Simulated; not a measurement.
# MgV2O6 (C2/m): the host for defect calculations, part 3 of 3

Aim: the runs on the perfect crystal MgV2O6 (C2/m) that a defect calculation needs first.

Plane-wave PAW DFT, PBEsol; relaxation of the host's cell and atoms (the session's first sound run).

So far. Step 3 (Dielectric tensors of the host): The principal values of the electronic dielectric tensor are 3.46, 4.01 and 4.84. The principal values of the static dielectric tensor are 6.32, 12.78 and 16.29.

## (5) Defect free supercell relaxed from displaced atoms

This step: plane-wave PAW DFT, PBEsol; relaxation of the defect-free supercell from random displacements, a test of the host's stability.

Contents of pristine.rattled/input.yaml:

```yaml
crystal:
  lattice:
    - [-1.4990738778, 3.4675849178, 6.8271738635]
    - [8.3482017513, 0.0, 7.5123439143]
    - [9.847275629, 3.4675849178, 0.6851700507]
  atoms:
    - { symbol: Mg, position: [0.25, 0.25, 0.25] }
    - { symbol: Mg, position: [0.25, 0.25, 0.75] }
    - { symbol: Mg, position: [0.75, 0.75, 0.25] }
    - { symbol: Mg, position: [0.75, 0.75, 0.75] }
    - { symbol: V, position: [0.0326478472, 0.7774846017, 0.4673521528] }
    - { symbol: V, position: [0.0326478472, 0.7774846017, 0.9673521528] }
    - { symbol: V, position: [0.5326478472, 0.2774846017, 0.4673521528] }
    - { symbol: V, position: [0.5326478472, 0.2774846017, 0.9673521528] }
    - { symbol: V, position: [0.4673521528, 0.7225153983, 0.0326478472] }
    - { symbol: V, position: [0.4673521528, 0.7225153983, 0.5326478472] }
    - { symbol: V, position: [0.9673521528, 0.2225153983, 0.0326478472] }
    - { symbol: V, position: [0.9673521528, 0.2225153983, 0.5326478472] }
    - { symbol: O, position: [0.3354124283, 0.5582018933, 0.1645875717] }
    - { symbol: O, position: [0.3354124283, 0.5582018933, 0.6645875717] }
    - { symbol: O, position: [0.8354124283, 0.0582018933, 0.1645875717] }
    - { symbol: O, position: [0.8354124283, 0.0582018933, 0.6645875717] }
    - { symbol: O, position: [0.1645875717, 0.9417981067, 0.3354124283] }
    - { symbol: O, position: [0.1645875717, 0.9417981067, 0.8354124283] }
    - { symbol: O, position: [0.6645875717, 0.4417981067, 0.3354124283] }
    - { symbol: O, position: [0.6645875717, 0.4417981067, 0.8354124283] }
    - { symbol: O, position: [0.0835835913, 0.1951034939, 0.4164164087] }
    - { symbol: O, position: [0.0835835913, 0.1951034939, 0.9164164087] }
    - { symbol: O, position: [0.5835835913, 0.6951034939, 0.4164164087] }
    - { symbol: O, position: [0.5835835913, 0.6951034939, 0.9164164087] }
    - { symbol: O, position: [0.5052615279, 0.1203322076, -0.0052615279] }
    - { symbol: O, position: [0.5052615279, 0.1203322076, 0.4947384721] }
    - { symbol: O, position: [1.0052615279, 0.6203322076, -0.0052615279] }
    - { symbol: O, position: [1.0052615279, 0.6203322076, 0.4947384721] }
    - { symbol: O, position: [0.4164164087, 0.3048965061, 0.0835835913] }
    - { symbol: O, position: [0.4164164087, 0.3048965061, 0.5835835913] }
    - { symbol: O, position: [0.9164164087, 0.8048965061, 0.0835835913] }
    - { symbol: O, position: [0.9164164087, 0.8048965061, 0.5835835913] }
    - { symbol: O, position: [-0.0052615279, 0.3796677924, 0.5052615279] }
    - { symbol: O, position: [-0.0052615279, 0.3796677924, 1.0052615279] }
    - { symbol: O, position: [0.4947384721, 0.8796677924, 0.5052615279] }
    - { symbol: O, position: [0.4947384721, 0.8796677924, 1.0052615279] }
basis:
  ecutwfc: 420
  xc_grid: 2
hamiltonian:
  xc: pbesol
kpoints:
  mp_grid: { grid: [1, 1, 1] }
scf:
  occupations: { method: fermi_dirac, width: 0.01 }
  max_iter: 100
  lower_state_search: "off"
output:
  forces: true
relax:
  f_tol: 0.015
  max_steps: 120
  random_displacement: { amplitude: 0.06, seed: 8286 }
checkpoint:
  write: "../pristine.rattled.run"
  compress: false
  write_wavefunctions: false
  write_every: 100000
```

Run with:

```bash
dft run input.yaml --threads 8 --pin off --max-ram 17899MiB --backend cpu --events-out ev --progress --plain --runs-dir out
```

Numbers of over 12 decimals in the logs are rounded to 6 here.

The log of the run:

```text
[...]
Crystal: 36 atoms, lattice volume = 473.368 Å³
Basis set: ecut = 420 eV, 9227 PW (Γ), exchange–correlation on 108×160×144 points (8 copies of the dense FFT grid, shifted against one another)
Bands: 180, of which v1, the nominal top of the filled ones, is band 144 counted from 1 (143 counted from 0)
Symmetry: 1 space group operations
k-points: 1
[...]
SCF iter   1: F=—  HF=-44219.296585 eV  |F-HF|=—  |Δ(HF+E_count)|=         —  Δρ=1.92e-2  dr2=1.61e0  ethr=1.77e-3  ⟨swp⟩=6.0  Hψ=662  notcnv=0  defer=16
[...]
SCF iter  11: F=-44219.033205 eV  HF=-44219.033205 eV  |F-HF|=7.36e-7  |Δ(HF+E_count)|=   9.70e-7  Δρ=2.13e-5  dr2=2.86e-6  ethr=1.95e-9  ⟨swp⟩=4.0  Hψ=470  notcnv=0
SCF 1 converged in 11 iterations: F = -44219.033205 eV  dr2 = 2.86e-6
[...]
relax step   1: F+E_penalty+E_count = -44219.03320539 eV  Δ(F+E_penalty+E_count) = +0.000e0 eV  max|allowed force component| = 3.178e0 eV/Å  Δτ_max = 0.0000 Å  (11 SCF iters, dr2 threshold 5.63e-6 eV, accepted)
[...]
relax step   2: F+E_penalty+E_count = -44219.98740191 eV  Δ(F+E_penalty+E_count) = -9.542e-1 eV  max|allowed force component| = 1.555e0 eV/Å  Δτ_max = 0.0719 Å  (8 SCF iters, dr2 threshold 1.00e-4 eV, accepted)
relax step   3: F+E_penalty+E_count = -44220.36588631 eV  Δ(F+E_penalty+E_count) = -3.785e-1 eV  max|allowed force component| = 1.465e-1 eV/Å  Δτ_max = 0.0947 Å  (8 SCF iters, dr2 threshold 1.00e-4 eV, accepted)
relax step   4: F+E_penalty+E_count = -44220.37554004 eV  Δ(F+E_penalty+E_count) = -9.654e-3 eV  max|allowed force component| = 1.478e-2 eV/Å  Δτ_max = 0.0436 Å  (8 SCF iters, dr2 threshold 1.34e-6 eV, accepted)
[...]
SCF iter   5: F=-44220.375540 eV  HF=-44220.375540 eV  |F-HF|=5.02e-9  |Δ(HF+E_count)|=   5.82e-8  Δρ=1.59e-6  dr2=1.25e-8  ethr=3.47e-11  ⟨swp⟩=3.0  Hψ=563  notcnv=0
SCF 5 converged in 5 iterations: F = -44220.375540 eV  dr2 = 1.25e-8
relax step   5: F+E_penalty+E_count = -44220.37554041 eV  Δ(F+E_penalty+E_count) = -3.672e-7 eV  max|allowed force component| = 1.470e-2 eV/Å  Δτ_max = 0.0000 Å  (5 SCF iters, accepted)
SCF converged after 5 iterations
Free energy (F): -44220.375540 eV
[...]
Internal energy: -44220.375540 eV  (E = F + TS)
E sigma→0 (E₀):  -44220.375540 eV
Fermi energy:    5.367772 eV
[...]
--- Forces (eV/Å), atoms counted from 1 ---
  atom   1  Mg    -0.00122617     0.00036246     0.00085727
  atom   2  Mg     0.00035277     0.00087261    -0.00182045
  atom   3  Mg     0.00107398     0.00030460     0.00051057
  atom   4  Mg     0.00018954    -0.00133061    -0.00017407
  atom   5  V     -0.00270738    -0.00002541    -0.01220601
  atom   6  V     -0.00087402    -0.00180319    -0.01092101
  atom   7  V     -0.00093864     0.00104450    -0.01115742
  atom   8  V      0.00253545     0.00171298    -0.01200561
  atom   9  V      0.00224612    -0.00063070     0.01317779
  atom  10  V     -0.00019492     0.00058152     0.01332128
  atom  11  V     -0.00128153    -0.00081076     0.01221298
  atom  12  V     -0.00082818    -0.00119837     0.01469808
  atom  13  O      0.00104632    -0.00082897    -0.00443775
  atom  14  O      0.00009688     0.00056961    -0.00439496
  atom  15  O     -0.00165205     0.00085215    -0.00411286
  atom  16  O     -0.00197221    -0.00179805    -0.00223740
  atom  17  O      0.00152707     0.00026331     0.00088966
  atom  18  O     -0.00026963     0.00035379     0.00402707
  atom  19  O      0.00157366     0.00136371     0.00416997
  atom  20  O      0.00023161    -0.00015691     0.00294856
  atom  21  O      0.00571634     0.00006471    -0.00247430
  atom  22  O      0.00481699    -0.00131185    -0.00137849
  atom  23  O      0.00619554     0.00202292    -0.00189731
  atom  24  O      0.00439440    -0.00051372     0.00103367
  atom  25  O      0.00218636     0.00137133    -0.00416144
  atom  26  O     -0.00229105     0.00005973    -0.00029487
  atom  27  O      0.00024690     0.00038359    -0.00137206
  atom  28  O     -0.00149799    -0.00221821     0.00110575
  atom  29  O     -0.00303477    -0.00043012     0.00168224
  atom  30  O     -0.00513777     0.00121556     0.00048111
  atom  31  O     -0.00554437    -0.00149923     0.00166747
  atom  32  O     -0.00487048     0.00021515     0.00103410
  atom  33  O     -0.00471470    -0.00044246     0.00101664
  atom  34  O      0.00099824     0.00078817     0.00077147
  atom  35  O      0.00181600     0.00062907    -0.00163773
  atom  36  O      0.00182312    -0.00004047     0.00111713
  max |Σ_I F_I| component: 3.91e-5 eV/Å
--- Relaxed structure (5 steps of the walk, 5 accepted, 0 SCFs on fresh bases) ---
  F+E_penalty+E_count = -44220.37554041 eV   max|allowed force component| = 1.470e-2 eV/Å
  atoms:
    - { symbol: Mg, position: [0.251067, 0.247883, 0.251853] }
    - { symbol: Mg, position: [0.251046, 0.247983, 0.751759] }
    - { symbol: Mg, position: [0.751044, 0.747881, 0.251806] }
    - { symbol: Mg, position: [0.751114, 0.747848, 0.751874] }
    - { symbol: V, position: [0.033111, 0.776519, 0.469643] }
    - { symbol: V, position: [0.033392, 0.776141, 0.969874] }
    - { symbol: V, position: [0.533199, 0.276348, 0.469684] }
    - { symbol: V, position: [0.533273, 0.276436, 0.969433] }
    - { symbol: V, position: [0.469026, 0.719262, 0.034006] }
    - { symbol: V, position: [0.468807, 0.719620, 0.533803] }
    - { symbol: V, position: [0.968924, 0.219478, 0.033984] }
    - { symbol: V, position: [0.968866, 0.219352, 0.534215] }
    - { symbol: O, position: [0.331630, 0.557533, 0.171437] }
    - { symbol: O, position: [0.331305, 0.558002, 0.671346] }
    - { symbol: O, position: [0.831359, 0.057920, 0.171465] }
    - { symbol: O, position: [0.831254, 0.057820, 0.671825] }
    - { symbol: O, position: [0.170607, 0.938233, 0.332159] }
    - { symbol: O, position: [0.170810, 0.937825, 0.832309] }
    - { symbol: O, position: [0.670794, 0.437871, 0.332181] }
    - { symbol: O, position: [0.670843, 0.438003, 0.831896] }
    - { symbol: O, position: [0.085489, 0.192362, 0.417646] }
    - { symbol: O, position: [0.085814, 0.191930, 0.917874] }
    - { symbol: O, position: [0.584891, 0.692773, 0.416947] }
    - { symbol: O, position: [0.585386, 0.691957, 0.917548] }
    - { symbol: O, position: [0.507998, 0.119695, -0.005279] }
    - { symbol: O, position: [0.507764, 0.119387, 0.495455] }
    - { symbol: O, position: [1.007650, 0.619588, -0.004837] }
    - { symbol: O, position: [1.007486, 0.619635, 0.495404] }
    - { symbol: O, position: [0.416681, 0.303332, 0.086065] }
    - { symbol: O, position: [0.416252, 0.304097, 0.585647] }
    - { symbol: O, position: [0.917359, 0.802847, 0.086832] }
    - { symbol: O, position: [0.916714, 0.803815, 0.586094] }
    - { symbol: O, position: [-0.005841, 0.376130, 0.508867] }
    - { symbol: O, position: [-0.005709, 0.376416, 1.008301] }
    - { symbol: O, position: [0.494572, 0.876258, 0.508359] }
    - { symbol: O, position: [0.494689, 0.876101, 1.008296] }
```

The job ended after 5.8 s (8 threads of Arm Neoverse V2, shared host; peak memory 0.71 GiB).

Step by step:

| step | energy less that of the first step (eV) | largest force component (eV/Å) |
| --- | --- | --- |
| 1 | 0.0000 | 3.1777 |
| 2 | -0.9542 | 1.5546 |
| 3 | -1.3327 | 0.1465 |
| 4 | -1.3423 | 0.0148 |
| 5 | -1.3423 | 0.0147 |

The atoms that moved most (Å, from the sites as typed, ahead of the random displacement, the mean shift of all atoms taken out):

| atom | dx | dy | dz | length |
| --- | --- | --- | --- | --- |
| O16 | 0.075 | 0.001 | -0.019 | 0.078 |
| O20 | -0.075 | -0.001 | 0.019 | 0.077 |
| O19 | -0.073 | 0.000 | 0.018 | 0.075 |
| O15 | 0.073 | 0.000 | -0.018 | 0.075 |
| O14 | 0.072 | -0.001 | -0.018 | 0.074 |
| O18 | -0.072 | 0.001 | 0.018 | 0.074 |
| O17 | -0.070 | 0.000 | 0.019 | 0.072 |
| O13 | 0.069 | 0.001 | -0.019 | 0.071 |

The relaxed structure:

```xyz
36
Lattice="-1.4991 3.4676 6.8272 8.3482 0.0000 7.5123 9.8473 3.4676 0.6852" Properties=species:S:1:pos:R:3 pbc="T T T"
Mg    4.1731    1.7439    3.7488
Mg    9.0967    3.4773    4.0919
Mg    7.5972    3.4775   10.9184
Mg   12.5211    5.2117   11.2612
V    11.0576    1.7433    6.3813
V    15.9799    3.4789    6.7231
V     6.1328    3.4776    6.0381
V    11.0546    5.2108    6.3817
V     5.6363    1.7443    8.6288
V    10.5613    3.4766    8.9724
V     0.7144    3.4777    8.2871
V     5.6394    5.2121    8.6285
O     5.8454    1.7444    6.5699
O    10.7726    3.4768    6.9138
O     0.9257    3.4774    6.2284
O     5.8522    5.2121    6.5698
O    10.8477    1.7434    8.4407
O    15.7691    3.4784    8.7817
O     5.9209    3.4779    8.0967
O    10.8428    5.2109    8.4404
O     5.5904    1.7447    2.3149
O    10.5122    3.4804    2.6566
O     9.0124    3.4740    9.4832
O    13.9344    5.2116    9.8234
O     0.1857    1.7432    4.3638
O     5.1144    3.4787    4.7029
O     3.6143    3.4773   11.5306
O     8.5409    5.2114   11.8726
O     2.7551    1.7433    5.1825
O     7.6817    3.4742    5.5276
O     6.1822    3.4821   12.3537
O    11.1076    5.2111   12.6987
O     8.1597    1.7443    3.1344
O    13.0800    3.4766    3.4796
O    11.5797    3.4777   10.3076
O    16.5013    5.2117   10.6498
```

The relaxation ends 37 meV an atom lower than the displaced start, with a largest force component of 0.015 eV/Å.

## (6) Host on a dense mesh

This step: plane-wave PAW DFT, PBEsol; single point of the defect-free host, a test of the k-point sampling.

System of this step: MgV2O6 (C2/m). Symmetry: C2/m, No. 12, monoclinic system. Conventional cell: a = 9.871 Å, b = 3.468 Å, c = 6.990 Å, α = 90.00°, β = 98.40°, γ = 90.00°. Nearest to Mg lie 6 O at 2.03 to 2.19 Å. V has 5 O at 1.63 to 2.05 Å nearest. O has 3 V at 1.85 to 2.05 Å nearest. O has 1 V at 1.63 Å and 1 Mg at 2.03 Å nearest. O has 1 V at 1.68 Å and 2 Mg at 2.19 Å nearest. Farther neighbours and most contacts between anions are not listed.

Contents of dense/input.yaml:

```yaml
crystal:
  lattice:
    - [4.9236378145, -1.7337924589, 0.3425850254]
    - [4.9236378145, 1.7337924589, 0.3425850254]
    - [-1.4990738778, 0.0, 6.8271738635]
  atoms:
    - { symbol: Mg, position: [0.0, 0.0, 0.5] }
    - { symbol: V, position: [0.7448367545, 0.7448367545, 0.8101324489] }
    - { symbol: V, position: [0.2551632455, 0.2551632455, 0.1898675511] }
    - { symbol: O, position: [0.222789465, 0.222789465, 0.8936143216] }
    - { symbol: O, position: [0.777210535, 0.777210535, 0.1063856784] }
    - { symbol: O, position: [0.1115199026, 0.1115199026, 0.2786870852] }
    - { symbol: O, position: [0.6150706797, 0.6150706797, 0.6255937356] }
    - { symbol: O, position: [0.8884800974, 0.8884800974, 0.7213129148] }
    - { symbol: O, position: [0.3849293203, 0.3849293203, 0.3744062644] }
basis:
  ecutwfc: 420
  xc_grid: 2
hamiltonian:
  xc: pbesol
kpoints:
  mp_grid: { grid: [9, 9, 4] }
scf:
  occupations: { method: fermi_dirac, width: 0.01 }
  max_iter: 100
  lower_state_search: "off"
checkpoint:
  write: "../dense.run"
  compress: false
  write_wavefunctions: false
  write_every: 100000
```

The log of the run:

```text
[...]
Crystal: 9 atoms, lattice volume = 118.342 Å³
Basis set: ecut = 420 eV, 2311 PW (Γ), exchange–correlation on 72×72×96 points (8 copies of the dense FFT grid, shifted against one another)
Bands: 45, of which v1, the nominal top of the filled ones, is band 36 counted from 1 (35 counted from 0)
Symmetry: 4 space group operations
[...]
k-points: 95 of 324
[...]
SCF iter   1: F=—  HF=-11054.838177 eV  |F-HF|=—  |Δ(HF+E_count)|=         —  Δρ=1.56e-2  dr2=2.62e-1  ethr=1.77e-3  ⟨swp⟩=6.0  Hψ=16526  notcnv=0
[...]
SCF iter  10: F=-11054.792539 eV  HF=-11054.792539 eV  |F-HF|=1.28e-8  |Δ(HF+E_count)|=   1.73e-7  Δρ=1.78e-6  dr2=6.14e-9  ethr=1.39e-10  ⟨swp⟩=2.4  Hψ=8036  notcnv=0
SCF 1 converged in 10 iterations: F = -11054.792539 eV  dr2 = 6.14e-9
[...]
SCF converged after 10 iterations
Free energy (F): -11054.792539 eV
[...]
Internal energy: -11054.792539 eV  (E = F + TS)
E sigma→0 (E₀):  -11054.792539 eV
Fermi energy:    5.339462 eV
[...]
```

Run time: 3.2 s. Hardware: 8 threads; peak memory 0.78 GiB; 24 s of CPU time.

## (7) Defect free supercell at the zone centre

The supercell is run at the zone centre, to see how far that sampling misses the dense mesh.

System of this step: MgV2O6 (C2/m). Symmetry: C2/m, No. 12, monoclinic system. The conventional cell has a = 9.871 Å, b = 3.468 Å, c = 6.990 Å, α = 90.00°, β = 98.40°, γ = 90.00°. Nearest to Mg lie 6 O at 2.03 to 2.19 Å. Nearest to V lie 5 O at 1.63 to 2.05 Å. Nearest to O lie 3 V at 1.85 to 2.05 Å. O has 1 V at 1.63 Å and 1 Mg at 2.03 Å nearest. O has 1 V at 1.68 Å and 2 Mg at 2.19 Å nearest. Farther neighbours and most contacts between anions are not listed.

pristine.sampling_gamma/input.yaml, as its differences from pristine.rattled/input.yaml of step 5:

```diff
@@ -53,10 +53,4 @@
   lower_state_search: "off"
-output:
-  forces: true
-relax:
-  f_tol: 0.015
-  max_steps: 120
-  random_displacement: { amplitude: 0.06, seed: 8286 }
 checkpoint:
-  write: "../pristine.rattled.run"
+  write: "../pristine.sampling_gamma.run"
   compress: false
```

The log of the run:

```text
[...]
Crystal: 36 atoms, lattice volume = 473.368 Å³
Basis set: ecut = 420 eV, 9227 PW (Γ), exchange–correlation on 108×160×144 points (8 copies of the dense FFT grid, shifted against one another)
Bands: 180, of which v1, the nominal top of the filled ones, is band 144 counted from 1 (143 counted from 0)
Symmetry: 16 space group operations
[...]
k-points: 1
[...]
SCF iter   1: F=—  HF=-44220.551657 eV  |F-HF|=—  |Δ(HF+E_count)|=         —  Δρ=1.92e-2  dr2=1.59e0  ethr=1.77e-3  ⟨swp⟩=6.0  Hψ=679  notcnv=0  defer=9
[...]
SCF iter  12: F=-44220.285881 eV  HF=-44220.285881 eV  |F-HF|=4.42e-9  |Δ(HF+E_count)|=   1.30e-8  Δρ=1.19e-6  dr2=1.16e-8  ethr=3.47e-11  ⟨swp⟩=1.0  Hψ=380  notcnv=0
SCF 1 converged in 12 iterations: F = -44220.285881 eV  dr2 = 1.16e-8
[...]
SCF converged after 12 iterations
Free energy (F): -44220.285881 eV
[...]
Internal energy: -44220.285881 eV  (E = F + TS)
E sigma→0 (E₀):  -44220.285881 eV
Fermi energy:    5.358521 eV
[...]
```

Run time: 1.5 s. Hardware: 8 threads; peak memory 0.69 GiB.

## (8) Defect free supercell at the quarter point

The supercell is run at one point off the zone centre, to see how far that sampling misses the dense mesh.

pristine.sampling_quarter/input.yaml, as its differences from pristine.sampling_gamma/input.yaml of step 7:

```diff
@@ -48,3 +48,3 @@
 kpoints:
-  mp_grid: { grid: [1, 1, 1] }
+  mp_grid: { grid: [1, 1, 1], shift: [0.25, 0.25, 0.25] }
 scf:
@@ -54,3 +54,3 @@
 checkpoint:
-  write: "../pristine.sampling_gamma.run"
+  write: "../pristine.sampling_quarter.run"
   compress: false
```

The log of the run:

```text
[...]
Crystal: 36 atoms, lattice volume = 473.368 Å³
Basis set: ecut = 420 eV, 9227 PW (Γ), exchange–correlation on 108×160×144 points (8 copies of the dense FFT grid, shifted against one another)
Bands: 180, of which v1, the nominal top of the filled ones, is band 144 counted from 1 (143 counted from 0)
Symmetry: 8 space group operations
k-points: 1
[...]
SCF iter   1: F=—  HF=-44219.500082 eV  |F-HF|=—  |Δ(HF+E_count)|=         —  Δρ=1.62e-2  dr2=1.14e0  ethr=1.77e-3  ⟨swp⟩=6.0  Hψ=666  notcnv=0  defer=17
[...]
SCF iter  10: F=-44219.306708 eV  HF=-44219.306708 eV  |F-HF|=1.50e-8  |Δ(HF+E_count)|=   4.86e-7  Δρ=1.95e-6  dr2=3.60e-8  ethr=3.47e-11  ⟨swp⟩=2.0  Hψ=420  notcnv=0
SCF 1 converged in 10 iterations: F = -44219.306708 eV  dr2 = 3.60e-8
[...]
SCF converged after 10 iterations
Free energy (F): -44219.306708 eV
[...]
Internal energy: -44219.306708 eV  (E = F + TS)
E sigma→0 (E₀):  -44219.306708 eV
Fermi energy:    5.308501 eV
[...]
```

Elapsed: 1.6 s, on 8 threads; peak memory 0.91 GiB.

## (9) What came out

```yaml
primitive_cell_vectors_lengths: 5.231, 5.231, 6.990 Å
electronic_dielectric_constant: principal values (3.46, 4.01, 4.84)
static_dielectric_constant: principal values (6.32, 12.78, 16.29)
gap_on_the_k_mesh_of_the_response_run_pbesol: 2.56 eV
supercell_relaxed_in_its_symmetry_less_the_displaced_and_relaxed_one: 0.000 eV
energy_an_atom_at_the_zone_centre_alone_less_that_on_the_dense_mesh: -0.031 eV
energy_an_atom_at_one_point_at_less_that_on_the_dense_mesh: -0.004 eV
```

**Reading.** Step 4: From the first step to the last the energy fell by 0.090 eV, and the largest move was 0.07 Å (O13 and 7 other atoms alike). Step 5: The energy fell by 1.342 eV from the randomly displaced start; against the sites as typed, O16 ends farthest off, by 0.08 Å, once the mean shift is taken out. The displaced cell ends within 0.01 eV of the symmetric one relaxed in its symmetry, so no lower structure shows in this supercell. The k-mesh can miss the band edges, so this gap is an upper bound at this level. All at zero temperature.

[Logs are printed without paths, hosts, clocks, repeated set-up lines and the standing remarks that a program may print on its own settings, such as how far it seeks lower states.]

[Hosts, paths, dates, database ids (printed as entryN), source tags and the programs' standing remarks are cut or masked in the printed files.]

[Runs of the host that timed out are not shown.]

[For some hosts the program warned that the k-mesh of the response run may be too coarse for force constants and the static dielectric constant; such warnings are not always shown.]
